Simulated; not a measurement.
# SiO2 (P3_121): Be_Si, q = +1

Wanted: the geometry of Be_Si at charge +1 in SiO2 (P3_121), and the states that it brings. We take a cell of 72 host atoms with 1 Si taken out and 1 Be put in.

Method: plane-wave PAW DFT, r2SCAN; relaxation and single points of a defect supercell at fixed charge in a uniform background.

### 1. Set-up

The cell holds 72 atoms: 23 Si, 48 O and 1 Be. Its edges and angles: a = 9.842 Å, b = 9.842 Å, c = 10.833 Å, α = 90.0°, β = 90.0°, γ = 120.0°. It derives from SiO2 (space group P3_121). Nearest the centre at fractional (0.266, 0.266, 0.500): Be10 at 0.00 Å, O9 at 1.61 Å, O14 at 1.61 Å, O16 at 1.62 Å, O4 at 1.62 Å, Si30 at 3.06 Å, Si38 at 3.06 Å, Si12 at 3.06 Å. The cell carries charge +1.

The host's dielectric constants go in as inputs: (2.49, 2.49, 2.52) for the electrons alone, (4.64, 4.64, 4.86) with the ions, computed on the host (DFPT, PBEsol, on the r2SCAN cell), and a cell off the functional's own equilibrium shifts the ionic part.

The cell's shortest repeat is 9.8 Å.

The total moment is held at 1 μB.

### 2. Relaxation, r2SCAN

Each atom starts 0.05 Å or so off its site in a random direction: a symmetric start keeps its symmetry, and would miss off-centre moves and Jahn–Teller distortions. Forces are taken at one point at (¼, ¼, ¼). The cell holds 1 electron fewer than the neutral one, with a uniform background that keeps it neutral on the whole. The electron count is odd, so at least one spin is unpaired; this run locks the moment at 1 μB.

qp1_M1.relax/input.yaml reads:

```yaml
crystal:
  lattice:
    - [9.84220413, 0.0, 0.0]
    - [-4.92110207, 8.52359881, 0.0]
    - [0.0, 0.0, 10.83306953]
  atoms:
    - { symbol: Si, position: [0.26551436, 0.26551436, 0.0] }
    - { symbol: Si, position: [0.0, 0.23448564, 0.33333333] }
    - { symbol: Si, position: [0.23448564, 0.0, 0.16666667] }
    - { symbol: O, position: [0.13451903, 0.2066065, 0.39229212] }
    - { symbol: O, position: [0.2933935, 0.42791253, 0.05895878] }
    - { symbol: O, position: [0.07208747, 0.36548097, 0.22562545] }
    - { symbol: O, position: [0.2066065, 0.13451903, 0.10770788] }
    - { symbol: O, position: [0.36548097, 0.07208747, 0.27437455] }
    - { symbol: O, position: [0.42791253, 0.2933935, 0.44104122] }
    - { symbol: Be, position: [0.26551436, 0.26551436, 0.5] }
    - { symbol: Si, position: [0.0, 0.23448564, 0.83333333] }
    - { symbol: Si, position: [0.23448564, 0.0, 0.66666667] }
    - { symbol: O, position: [0.13451903, 0.2066065, 0.89229212] }
    - { symbol: O, position: [0.2933935, 0.42791253, 0.55895878] }
    - { symbol: O, position: [0.07208747, 0.36548097, 0.72562545] }
    - { symbol: O, position: [0.2066065, 0.13451903, 0.60770788] }
    - { symbol: O, position: [0.36548097, 0.07208747, 0.77437455] }
    - { symbol: O, position: [0.42791253, 0.2933935, 0.94104122] }
    - { symbol: Si, position: [0.26551436, 0.76551436, 0.0] }
    - { symbol: Si, position: [0.0, 0.73448564, 0.33333333] }
    - { symbol: Si, position: [0.23448564, 0.5, 0.16666667] }
    - { symbol: O, position: [0.13451903, 0.7066065, 0.39229212] }
    - { symbol: O, position: [0.2933935, 0.92791253, 0.05895878] }
    - { symbol: O, position: [0.07208747, 0.86548097, 0.22562545] }
    - { symbol: O, position: [0.2066065, 0.63451903, 0.10770788] }
    - { symbol: O, position: [0.36548097, 0.57208747, 0.27437455] }
    - { symbol: O, position: [0.42791253, 0.7933935, 0.44104122] }
    - { symbol: Si, position: [0.26551436, 0.76551436, 0.5] }
    - { symbol: Si, position: [0.0, 0.73448564, 0.83333333] }
    - { symbol: Si, position: [0.23448564, 0.5, 0.66666667] }
    - { symbol: O, position: [0.13451903, 0.7066065, 0.89229212] }
    - { symbol: O, position: [0.2933935, 0.92791253, 0.55895878] }
    - { symbol: O, position: [0.07208747, 0.86548097, 0.72562545] }
    - { symbol: O, position: [0.2066065, 0.63451903, 0.60770788] }
    - { symbol: O, position: [0.36548097, 0.57208747, 0.77437455] }
    - { symbol: O, position: [0.42791253, 0.7933935, 0.94104122] }
    - { symbol: Si, position: [0.76551436, 0.26551436, 0.0] }
    - { symbol: Si, position: [0.5, 0.23448564, 0.33333333] }
    - { symbol: Si, position: [0.73448564, 0.0, 0.16666667] }
    - { symbol: O, position: [0.63451903, 0.2066065, 0.39229212] }
    - { symbol: O, position: [0.7933935, 0.42791253, 0.05895878] }
    - { symbol: O, position: [0.57208747, 0.36548097, 0.22562545] }
    - { symbol: O, position: [0.7066065, 0.13451903, 0.10770788] }
    - { symbol: O, position: [0.86548097, 0.07208747, 0.27437455] }
    - { symbol: O, position: [0.92791253, 0.2933935, 0.44104122] }
    - { symbol: Si, position: [0.76551436, 0.26551436, 0.5] }
    - { symbol: Si, position: [0.5, 0.23448564, 0.83333333] }
    - { symbol: Si, position: [0.73448564, 0.0, 0.66666667] }
    - { symbol: O, position: [0.63451903, 0.2066065, 0.89229212] }
    - { symbol: O, position: [0.7933935, 0.42791253, 0.55895878] }
    - { symbol: O, position: [0.57208747, 0.36548097, 0.72562545] }
    - { symbol: O, position: [0.7066065, 0.13451903, 0.60770788] }
    - { symbol: O, position: [0.86548097, 0.07208747, 0.77437455] }
    - { symbol: O, position: [0.92791253, 0.2933935, 0.94104122] }
    - { symbol: Si, position: [0.76551436, 0.76551436, 0.0] }
    - { symbol: Si, position: [0.5, 0.73448564, 0.33333333] }
    - { symbol: Si, position: [0.73448564, 0.5, 0.16666667] }
    - { symbol: O, position: [0.63451903, 0.7066065, 0.39229212] }
    - { symbol: O, position: [0.7933935, 0.92791253, 0.05895878] }
    - { symbol: O, position: [0.57208747, 0.86548097, 0.22562545] }
    - { symbol: O, position: [0.7066065, 0.63451903, 0.10770788] }
    - { symbol: O, position: [0.86548097, 0.57208747, 0.27437455] }
    - { symbol: O, position: [0.92791253, 0.7933935, 0.44104122] }
    - { symbol: Si, position: [0.76551436, 0.76551436, 0.5] }
    - { symbol: Si, position: [0.5, 0.73448564, 0.83333333] }
    - { symbol: Si, position: [0.73448564, 0.5, 0.66666667] }
    - { symbol: O, position: [0.63451903, 0.7066065, 0.89229212] }
    - { symbol: O, position: [0.7933935, 0.92791253, 0.55895878] }
    - { symbol: O, position: [0.57208747, 0.86548097, 0.72562545] }
    - { symbol: O, position: [0.7066065, 0.63451903, 0.60770788] }
    - { symbol: O, position: [0.86548097, 0.57208747, 0.77437455] }
    - { symbol: O, position: [0.92791253, 0.7933935, 0.94104122] }
  host:
    repeats: [2, 2, 2]
    atoms:
      - { symbol: Si, position: [0.53102872, 0.53102872, 0.0] }
      - { symbol: Si, position: [0.0, 0.46897128, 0.66666667] }
      # ... 7 more atoms of the perfect host
total_charge: 1
basis:
  ecutwfc: 500
  xc_grid: 2
hamiltonian:
  xc: r2scan
  pseudopotentials: { kind: paw, paw: { folder: soft_1 } }
kpoints:
  mp_grid: { grid: [1, 1, 1], shift: [0.25, 0.25, 0.25] }
magnetization:
  spin_polarized: true
  initial_magnetization: 1
  spin_locking: { lock_magnetization: hard }
scf:
  occupations: { method: fixed }
  max_iter: 100
output:
  forces: true
  charged_corrections:
    epsilon: [2.49, 2.49, 2.52]
    static_epsilon: [4.64, 4.64, 4.86]
    defect_position: [0.265514, 0.265514, 0.5]
relax:
  f_tol: 0.02
  max_steps: 80
  random_displacement: { amplitude: 0.05, seed: 5768 }
checkpoint:
  write: "../qp1_M1.relax.run"
  compress: false
  write_wavefunctions: true
  write_every: 100000
```

On the command line:

```console
> dft run input.yaml --threads 4 --pin off --max-ram 15073MiB --backend cpu --events-out ev --progress --plain --runs-dir out
```

Numbers of over 12 decimals in the logs are rounded to 6 here.

What it wrote:

```text
[... repeated set-up lines and file paths are left out, and long positions are rounded to six places ...]
Warning: This run holds its total moment fixed (magnetization.spin_locking.lock_magnetization: hard) and mixes its density by anderson or broyden (scf.mixing.algorithm, typed or taken by auto). [...]
Engine: dft, aarch64-unknown-linux-gnu
Pseudopotentials: kind: paw
Pseudopotential: Si, paw, valence charge 4, recommended cutoff 500 eV (meta_gga), soft_1/Si.paw
Pseudopotential: O, paw, valence charge 6, recommended cutoff 500 eV (meta_gga), soft_1/O.paw
Pseudopotential: Be, paw, valence charge 2, recommended cutoff 500 eV (meta_gga), soft_1/Be.paw
Functional definition: r2SCAN
  parameter k0 = 0.174
  parameter k1 = 0.065
  parameter a1 = 4.9479
  exchange = r2scan_x(k0 = k0, k1 = k1, a1 = a1)
  correlation = r2scan_c
Crystal: 72 atoms, lattice volume = 908.797 Å³
Basis set: ecut = 500 eV, 23025 PW (Γ), exchange–correlation on 144×144×160 points (8 copies of the dense FFT grid, shifted against one another)
Bands: 263, of which v1, the nominal top of the filled ones, is band 191 counted from 1 (190 counted from 0)
Symmetry: 1 space group operations
k-points: 1
Non-local potential: Si, projectors of the file, l = 0: 2, l = 1: 2, l = 2: 1
Non-local potential: O, projectors of the file, l = 0: 2, l = 1: 2, l = 2: 1
Non-local potential: Be, projectors of the file, l = 0: 2, l = 1: 2, l = 2: 1
PAW form: soft (Blöchl's): semilocal exchange-correlation on the pseudo side does not see the compensation charge
PAW frozen core: Si, regenerated for the run's functional (the file was generated under x = pbe(κ = 0.804, μ = 0.219515), c = pbe(β = 0.066725))
PAW frozen core: O, regenerated for the run's functional (the file was generated under x = pbe(κ = 0.804, μ = 0.219515), c = pbe(β = 0.066725))
PAW frozen core: Be, regenerated for the run's functional (the file was generated under x = pbe(κ = 0.804, μ = 0.219515), c = pbe(β = 0.066725))
PAW one-centre angular grid: Si, 302 points (default); XC on 160 Gauss nodes
PAW one-centre angular grid: O, 302 points (default); XC on 160 Gauss nodes
PAW one-centre angular grid: Be, 302 points (default); XC on 224 Gauss nodes
Initial density: superposition of atomic densities (chi_scale 0.1, normalization cell, long waves kept (reshape's long-wave potential 0.14 eV rms))
Starting moments: Σ|m| = 1 μB on 72 of 72 sites
Initial wavefunctions: pseudopotential atomic-orbital guess
Functional: x = r2scan, c = r2scan; τ floored in thin density (d = 2e-4 eV/Å³)
SCF iter   1: F=—  HF=-42199.935178 eV  |F-HF|=—  |Δ(HF+E_count)|=         —  Δρ=6.81e-2 (↑6.71e-2 ↓6.81e-2)  dr2=1.49e2  dr2_τ=4.13e0  dr2_m=4.22e-1  M=1.000 μB ∫|m|=1.047 μB  β_m=1.20  ethr=3.10e-3  ⟨swp⟩=5.0  Hψ=2000  notcnv=0  defer=136
preconditioner: auto → Resta (q_TF=auto, 2.360 Å⁻¹)  ε∞=2.6  [insulator: Δε(μ)=0.053 eV  Ē_g=19.106 eV  n_scr=212 (ndim 8)  ℏωp=24.0 eV  f_vac=0.004  ε∞_Penn≈2.6]
spin=Collinear: Resta preconditioning applied to the charge; magnetization (m = ρ↑ − ρ↓) channel mixes plain (no charge-response kernel on spin).
SCF iter   2: F=—  HF=-42170.556774 eV  |F-HF|=—  |Δ(HF+E_count)|=    2.94e1  Δρ=3.61e-2 (↑3.35e-2 ↓3.61e-2)  dr2=4.37e1  dr2_τ=5.76e-1  dr2_m=2.55e-1  M=1.000 μB ∫|m|=1.563 μB  β_m=1.20  ethr=3.10e-3  ⟨swp⟩=2.5  Hψ=931  notcnv=0  defer=141  κ⁻¹=1.0e0(r=1)
SCF iter   3: F=—  HF=-42169.615949 eV  |F-HF|=—  |Δ(HF+E_count)|=   9.41e-1  Δρ=3.94e-2 (↑2.50e-2 ↓3.94e-2)  dr2=3.93e1  dr2_τ=7.68e-1  dr2_m=1.68e0  M=1.000 μB ∫|m|=1.360 μB  β_m=1.20  ethr=3.10e-3  ⟨swp⟩=3.0  Hψ=892  notcnv=0  defer=141  κ⁻¹=7.8e-1(r=2)
SCF iter   4: F=—  HF=-42169.118999 eV  |F-HF|=—  |Δ(HF+E_count)|=   4.97e-1  Δρ=3.25e-2 (↑2.28e-2 ↓3.25e-2)  dr2=3.20e1  dr2_τ=4.83e-1  dr2_m=7.06e-1  M=1.000 μB ∫|m|=1.287 μB  β_m=1.20  ethr=3.10e-3  ⟨swp⟩=2.0  Hψ=805  notcnv=0  defer=141  κ⁻¹=3.4e-1(r=3)
SCF iter   5: F=—  HF=-42168.322690 eV  |F-HF|=—  |Δ(HF+E_count)|=   7.96e-1  Δρ=2.13e-2 (↑1.84e-2 ↓2.13e-2)  dr2=1.55e1  dr2_τ=1.55e-1  dr2_m=2.27e-1  M=1.000 μB ∫|m|=1.275 μB  β_m=1.20  ethr=3.10e-3  ⟨swp⟩=2.0  Hψ=548  notcnv=0  defer=141  κ⁻¹=5.4e-2(r=4)
SCF iter   6: F=—  HF=-42168.077390 eV  |F-HF|=—  |Δ(HF+E_count)|=   2.45e-1  Δρ=1.90e-2 (↑1.42e-2 ↓1.90e-2)  dr2=9.12e0  dr2_τ=1.19e-1  dr2_m=2.25e-1  M=1.000 μB ∫|m|=1.445 μB  β_m=1.20  ethr=3.10e-3  ⟨swp⟩=1.0  Hψ=392  notcnv=0  defer=134  κ⁻¹=7.8e-3(r=5)
SCF iter   7: F=—  HF=-42168.677753 eV  |F-HF|=—  |Δ(HF+E_count)|=   6.00e-1  Δρ=2.34e-2 (↑1.36e-2 ↓2.34e-2)  dr2=1.48e1  dr2_τ=2.03e-1  dr2_m=5.42e-1  M=1.000 μB ∫|m|=1.685 μB  β_m=1.20  ethr=2.39e-3  ⟨swp⟩=2.0  Hψ=546  notcnv=0  defer=141  κ⁻¹=6.0e-3(r=6)
SCF iter   8: F=—  HF=-42168.575247 eV  |F-HF|=—  |Δ(HF+E_count)|=   1.03e-1  Δρ=1.34e-2 (↑1.34e-2 ↓1.31e-2)  dr2=6.53e0  dr2_τ=8.04e-2  dr2_m=2.50e-1  M=1.000 μB ∫|m|=1.940 μB  β_m=1.20  ethr=2.39e-3  ⟨swp⟩=2.0  Hψ=395  notcnv=0  defer=140  κ⁻¹=5.6e-3(r=7)
SCF iter   9: F=—  HF=-42168.428640 eV  |F-HF|=—  |Δ(HF+E_count)|=   1.47e-1  Δρ=9.09e-3 (↑8.23e-3 ↓9.09e-3)  dr2=1.63e0  dr2_τ=2.80e-2  dr2_m=1.94e-1  M=1.000 μB ∫|m|=2.153 μB  β_m=1.20  ethr=1.71e-3  ⟨swp⟩=2.0  Hψ=394  notcnv=0  defer=134  κ⁻¹=1.7e-3(r=8)
[...]
relax step   9: F+E_penalty+E_count = -42172.06510137 eV  Δ(F+E_penalty+E_count) = -9.863e-4 eV  max|allowed force component| = 1.943e-2 eV/Å  Δτ_max = 0.0073 Å  (12 SCF iters, accepted)
NSCF: frozen V_eff on 1 k-points
the band table was solved once a step of the walk had ended and its energy, with any forces and stress, was formed, with the checks that follow a solve (2892 applications of the Hamiltonian). They found nothing against the state; [...]
iter 1 solved again at ethr=1.97e-11 eV; its pass at ethr=3.10e-3 eV (dr2=7.49e-8 eV) is discarded
SCF iter   1: F=—  HF=-42172.065101 eV  |F-HF|=—  |Δ(HF+E_count)|=         —  Δρ=2.11e-6 (↑2.11e-6 ↓2.05e-6)  dr2=7.47e-8  dr2_τ=9.61e-10  dr2_m=4.64e-9  M=1.000 μB ∫|m|=2.999 μB  β_m=1.20  ethr=1.97e-11  ⟨swp⟩=1.0  Hψ=1464  notcnv=0
SCF iter   2: F=-42172.065101 eV  HF=-42172.065101 eV  |F-HF|=1.51e-8  |Δ(HF+E_count)|=   9.60e-9  Δρ=1.83e-6 (↑1.36e-6 ↓1.83e-6)  dr2=4.12e-8  dr2_τ=3.57e-10  dr2_m=1.16e-9  M=1.000 μB ∫|m|=2.999 μB  ethr=1.96e-11  ⟨swp⟩=3.0  Hψ=1201  notcnv=0
SCF 10 converged in 2 iterations: F = -42172.065101 eV  dr2 = 4.12e-8
NSCF: frozen V_eff on 1 k-points
the band table was solved once a step of the walk had ended and its energy, with any forces and stress, was formed, with the checks that follow a solve (1850 applications of the Hamiltonian). They found nothing against the state; [...]
SCF converged after 2 iterations
Stability not checked: this state was not tested for a lower state beside it, because the mixer in use, unlike msr1, does not test its closes by its own steps (another_mixer; see scf.mixing.algorithm and scf.lower_state_search)
Magnetization: 1.0000 μB (191.0000 up, 190.0000 down)
Absolute magnetization: 3.0154 μB (∫|ρ↑−ρ↓|, with the PAW one-centre terms)
Spin contamination: 0.9908 ħ² per cell (⟨S²⟩ above its minimum at these occupations)
Per-site moments (μB) at R_I (Å): [(4.8053187116211755e-5, 0.664515), (0.0024066, 0.662989), (-1.2498833329736826e-5, 0.663830), [... 69 left out ...]
Free energy (F): -42172.065101 eV
Harris-Foulkes:  -42172.065101 eV  (|F-HF|=1.51e-8)
Internal energy: -42172.065101 eV  (E = F + TS)
E sigma→0 (E₀):  -42172.065101 eV
Fermi energy:    1.859751 (↑ 1.859751, ↓ 1.856277) eV
--- Per-component energies (eV) ---
  E_band       = -1988.612138
  E_kinetic    = 9343.324900
  E_local      = -23360.714760  (includes V_loc(G=0)·N_el)
  E_nonlocal   = 2973.424783
  E_hartree    = 8550.403916
  E_xc         = -4671.556808
  E_vxc        = -6170.545980  (∫ρ·V_xc dr)
  E_paw        = -19940.548429  (= ΣΔE_a)
  E_vpaw       = -2262.016131  (= ΣTr[D̂ρ^β])
  E_aug_tail   = 0.013643  (compensation charges beyond the density's cutoff)
  E_vtau       = 387.093215  (kinetic-family band-sum trace: ∫τ·v_τ [+ j·A + Jᵃ·Aᵃ] dr)
  E_ewald      = -15063.109185
  E_core_change = -3.303162  (= ΣΔE_core)
  E_smearing   = -0.000000  (= −TS)
  E_closure    = 0.000000  (closes the sum)
  E_deformation_potential = 11.725398  (in the stress; not in F)
  Σ components = -42172.065101   (vs F -42172.065101, Δ=0.00e0)
--- Forces (eV/Å), atoms counted from 1 ---
  atom   1  Si    -0.00506790    -0.00300060     0.00099974
  atom   2  Si    -0.01479679    -0.00631692     0.00362187
  [... 1 atom left out ...]
  atom   4  O     -0.01535383    -0.00400182    -0.01374472
  [... 4 atoms left out ...]
  atom   9  O     -0.00029789     0.00341926    -0.00193688
  atom  10  Be     0.00749572     0.00517363     0.00766519
  [... 1 atom left out ...]
  atom  12  Si    -0.01209212     0.01462579    -0.00700908
  [... 1 atom left out ...]
  atom  14  O      0.00541261     0.01220322    -0.00679120
  [... 1 atom left out ...]
  atom  16  O      0.01151716    -0.01170574    -0.00347140
  [... 13 atoms left out ...]
  atom  30  Si    -0.00481552     0.00421282    -0.00308115
  [... 1 atom left out ...]
  atom  32  O      0.01888159    -0.01766623     0.00087642
  [... 5 atoms left out ...]
  atom  38  Si     0.00579353    -0.00469007     0.01613371
  [... 34 atoms left out ...]
  max |Σ_I F_I| component: 4.99e-4 eV/Å
--- Charged-cell corrections in eV (Makov–Payne, q = +1.000 e, ε = [4.640, 4.640, 4.860]) ---
  F (periodic)     = -42172.065101  (uncorrected; the corrections below are reported, never added to it)
  E_corr1          = +0.447975  (monopole, q²α_M/2ε̄L, of the cell on which ε is isotropic)
  F Makov-Payne    = -42171.617127  (F + E_corr1; no measured alignment; for a localised charge, not one spread in a band: unchecked)
  no potential alignment in this run, which stands beside a crystal: run the host's input off dft write-host-input, and read the two finished runs by dft place-levels (neither reads a slab, a wire or a sheet, whose cell leaves a vacuum)
--- Band table (eV) ---
  k-point 0 ↑: bands = ["-18.4351", "-18.3584", "-18.1692", "-18.0970", [... 255 left out ...] "14.8158", "14.8640", "14.9589", "14.9893"]
  k-point 0 ↓: bands = ["-18.2953", "-18.2051", "-18.1096", "-18.0749", [... 255 left out ...] "14.8205", "14.8780", "14.9723", "14.9934"]
--- Relaxed structure (9 steps of the walk, 9 accepted, 0 SCFs on fresh bases) ---
  F+E_penalty+E_count = -42172.06510137 eV   max|allowed force component| = 1.943e-2 eV/Å
  atoms:
    - { symbol: Si, position: [0.264977, 0.265071, 0.000280] }
    - { symbol: Si, position: [-0.001199, 0.233756, 0.336563] }
    [... 1 atom left out ...]
    - { symbol: O, position: [0.140897, 0.216169, 0.397556] }
    [... 4 atoms left out ...]
    - { symbol: O, position: [0.436457, 0.301239, 0.440784] }
    - { symbol: Be, position: [0.271160, 0.271486, 0.499800] }
    [... 1 atom left out ...]
    - { symbol: Si, position: [0.234260, 0.000130, 0.663358] }
    [... 1 atom left out ...]
    - { symbol: O, position: [0.301669, 0.437262, 0.560040] }
    [... 1 atom left out ...]
    - { symbol: O, position: [0.217306, 0.141761, 0.601421] }
    [... 13 atoms left out ...]
    - { symbol: Si, position: [0.228773, 0.500833, 0.670331] }
    [... 1 atom left out ...]
    - { symbol: O, position: [0.292047, 0.924357, 0.558259] }
    [... 5 atoms left out ...]
    - { symbol: Si, position: [0.500776, 0.229007, 0.330737] }
    [... 34 atoms left out ...]
```

Wall time 8.5 min (4 threads of Arm Neoverse V1, shared host); peak memory 3.6 GiB.

Relaxation path:

```csv
step,energy less that of the first step (eV),largest force component (eV/Å)
1,0.0000,3.8152
2,-1.8174,2.4614
3,-3.0095,0.4588
4,-3.0600,0.2930
5,-3.0804,0.5279
6,-3.0848,0.1893
7,-3.0968,0.2184
8,-3.1080,0.0556
9,-3.1089,0.0194
```

The atoms that moved most (Å, from the sites as typed, ahead of the random displacement, the mean shift of all atoms taken out):

```csv
atom,dx,dy,dz,length
O16,0.070,0.059,-0.070,0.115
O4,0.016,0.079,0.055,0.097
O34,-0.044,-0.052,-0.053,0.087
O14,0.035,0.077,0.009,0.085
O40,-0.014,-0.065,0.044,0.080
O9,0.045,0.064,-0.005,0.079
O6,0.054,0.000,0.049,0.072
O17,-0.022,0.046,-0.051,0.072
```

The largest force component ends at 0.0194 eV/Å, within the tolerance of 0.02 eV/Å. The energy fell by 3.11 eV, counted from the randomly displaced start.

Neighbours of Be10 at the end:

| atom | distance (Å) |
| --- | --- |
| O16 | 1.564 |
| O4 | 1.571 |
| O9 | 1.632 |
| O14 | 1.640 |
| Si12 | 3.072 |
| Si2 | 3.075 |
| Si38 | 3.095 |
| Si30 | 3.102 |

(Part 1 of 2 ends here.)

[Logs are printed without paths, hosts, clocks, repeated set-up lines and the standing remarks that a program may print on its own settings, such as how far it seeks lower states.]

[Hosts, paths, dates, database ids (printed as entryN), source tags and the programs' standing remarks are cut or masked in the printed files.]

[A defect's name tells the site on which it was built; relaxed atoms can leave that site.]

[For some hosts the program warned that the k-mesh of the response run may be too coarse for force constants and the static dielectric constant; such warnings are not shown here.]
